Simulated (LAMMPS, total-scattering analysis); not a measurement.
**What would a diffractometer see in 27SiO2-33ZrO2-40K2O (mol %) at 300 K?**

The model: classical molecular dynamics (LAMMPS) with the Morse and Coulomb pair potential with partial charges (Pedone, Malavasi, Menziani, Cormack and Segre, J. Phys. Chem. B 110, 11780 (2006)); 600 atoms; 600 atoms placed at random at 3.14 g/cm^3, melted at 3500 K for 8 ps, cooled at 200 K/ps. Composition: Si 9.0, Zr 11.0, K 26.7, O 53.3 atom %. Production: 20 frames 0.4 ps apart at 300 K, zero pressure.

The totals are in Faber–Ziman form. Below 4 Å⁻¹ the partials are summed on the cell's own reciprocal vectors (from 0.29 Å⁻¹) and folded with a Gaussian of σ = 0.07 Å⁻¹; above it they are transforms of g(r) out to 10.7 Å, tapered over the last 40 %. X-rays take neutral-atom form factors, neutrons coherent lengths (Si 4.15071, Zr 7.16, K 3.67, O 5.8037 fm). G(r) = 4πrρ₀[g(r) − 1] carries the resolution of a Lorch-windowed transform up to 20 Å⁻¹. The patterns are simulated, not measured. The potential has fixed partial charges and no three-body term, so angles and changes of cation coordination with composition are its weak points, and some glasses come out too dense.

Q: What density, peaks of S(Q) and neighbour shells come out?

Density 3.176 g/cm³, ρ₀ = 0.0607 Å⁻³. Mean square displacements over the run: Si 0.08, Zr 0.05, K 0.35, O 0.11 Å²; the sample is rigid on the time of the run.

Maxima of S(Q), Q in Å⁻¹ (height): X-ray: 2.09 (1.84), 3.90 (1.34), 6.60 (1.09), 9.81 (1.11), 12.66 (1.05); neutron: 0.66 (0.84), 2.88 (1.39), 3.61 (1.08), 4.88 (1.11), 7.17 (1.05), 9.71 (1.11). Weak or low-Q maxima rest on few vectors and may or may not be a real pre-peak: X-ray 0.66 (0.36).

```csv
Q (Å⁻¹),X-ray,neutron
0.60,0.31,0.76
0.85,0.04,0.51
1.10,-0.10,0.46
1.35,-0.04,0.42
1.60,0.07,0.36
1.85,0.72,0.48
2.10,1.84,0.58
2.35,1.18,0.69
2.60,0.52,1.06
2.85,0.81,1.36
3.10,0.95,1.22
3.35,1.07,1.04
3.60,1.27,1.08
3.85,1.33,1.00
4.10,1.24,0.96
4.35,1.08,1.00
4.60,0.89,1.07
4.85,0.87,1.11
5.10,0.91,1.08
5.35,0.93,1.00
5.60,0.98,0.95
5.85,1.00,0.93
6.10,0.99,0.92
6.35,1.04,0.97
6.60,1.09,1.01
6.85,1.05,1.03
7.10,1.01,1.05
7.35,1.00,1.04
7.60,0.97,1.01
7.85,0.97,0.99
8.10,0.99,0.96
8.35,0.96,0.93
8.60,0.94,0.93
8.85,0.97,0.97
9.10,1.00,1.02
9.35,1.03,1.07
9.60,1.08,1.11
9.85,1.11,1.10
```

Maxima of G(r), r in Å (Å⁻²): X-ray: 1.61 (-0.56), 2.11 (1.11), 2.70 (-0.47), 3.41 (1.13), 3.91 (0.98), 6.54 (0.65), 7.83 (-0.25); neutron: 1.60 (0.15), 2.10 (1.34), 2.69 (1.41), 4.18 (0.10), 4.78 (0.21), 7.15 (0.16).

```csv
pair,first peak (Å),g there,first minimum (Å),g there,neighbours,X-ray weight (f = Z),neutron weight
Si–O,1.60,26.9,2.06,0.00,"4.0 O per Si, 0.7 Si per O",0.05,0.08
Zr–O,2.09,19.3,2.68,0.06,"5.8 O per Zr, 1.2 Zr per O",0.17,0.18
O–O,2.63,4.0,3.62,0.49,6.8,0.08,0.35
K–O,2.71,3.4,3.80,0.59,"7.1 O per K, 3.6 K per O",0.19,0.22
K–K,3.12,1.6,4.74,0.76,no clear end of the shell,0.11,0.03
Si–Si,3.21,4.2,3.58,0.01,0.8,0.01,0.01
Zr–Zr,3.25,5.1,4.16,1.90,no clear end of the shell,0.09,0.02
Si–K,3.35,3.3,4.94,0.47,"8.6 K per Si, 2.9 Si per K",0.06,0.03
Zr–K,3.57,2.3,5.36,0.54,no clear end of the shell,0.20,0.06
```

Bonded neighbours (only these pairs count: cutoffs Si–O 2.06 Å, Zr–O 2.68 Å, K–O 3.8 Å): Si: 4 100 %; Zr: 5 19 %, 6 78 %, 7 3.4 %; K: 4 4.8 %, 5 11 %, 6 19 %, 7 24 %, 8 22 %, 9 12 %, 10 3.9 %, 11 2.2 %; O: 3 2.8 %, 4 15 %, 5 37 %, 6 30 %, 7 13 %, 8 2.4 %. For K–O g doesn't fall to zero at the cutoff, so those shares hang on where it is put. Bridging oxygens per network former of four or fewer bonds: Si: Q0 37 %, Q1 46 %, Q2 15 %, Q3 1.9 %. Oxygen by network formers bound (Si, B, P, Ge and Al count): none 39 %, one 54 %, two 6.9 %. O–Si–O peak at 110°, O–Zr–O peak at 88° and O–K–O peak at 56°. These counts come from 4 frames.

Anions around each cation, with the position of the first peak: K 7.1 (K–O 2.71 Å, to 3.80 Å, a soft count), Zr 5.8 (Zr–O 2.09 Å, to 2.68 Å) and Si 4.0 (Si–O 1.60 Å, to 2.06 Å). The weights that differ most between the probes (X-ray, neutron): O–O 0.08 and 0.35, Zr–K 0.20 and 0.06 and K–K 0.11 and 0.03. At 2.88 Å⁻¹ neutrons show a peak (1.39) where X-rays give 0.85: term by term, w(S − 1) with f = Z as a rough X-ray weight: O–O +0.38 against +0.09, Zr–Zr -0.04 against -0.15 and Zr–K -0.03 against -0.10 (neutron against X-ray).

Run time: 44 s on 1 thread of Arm Neoverse V2, shared host (LAMMPS, dynamics of 19642 steps in all, K80Zr33Si27O160, 600 atoms).

[Logs are printed without paths, hosts, clocks, repeated set-up lines and the standing remarks that a program may print on its own settings, such as how far it seeks lower states.]
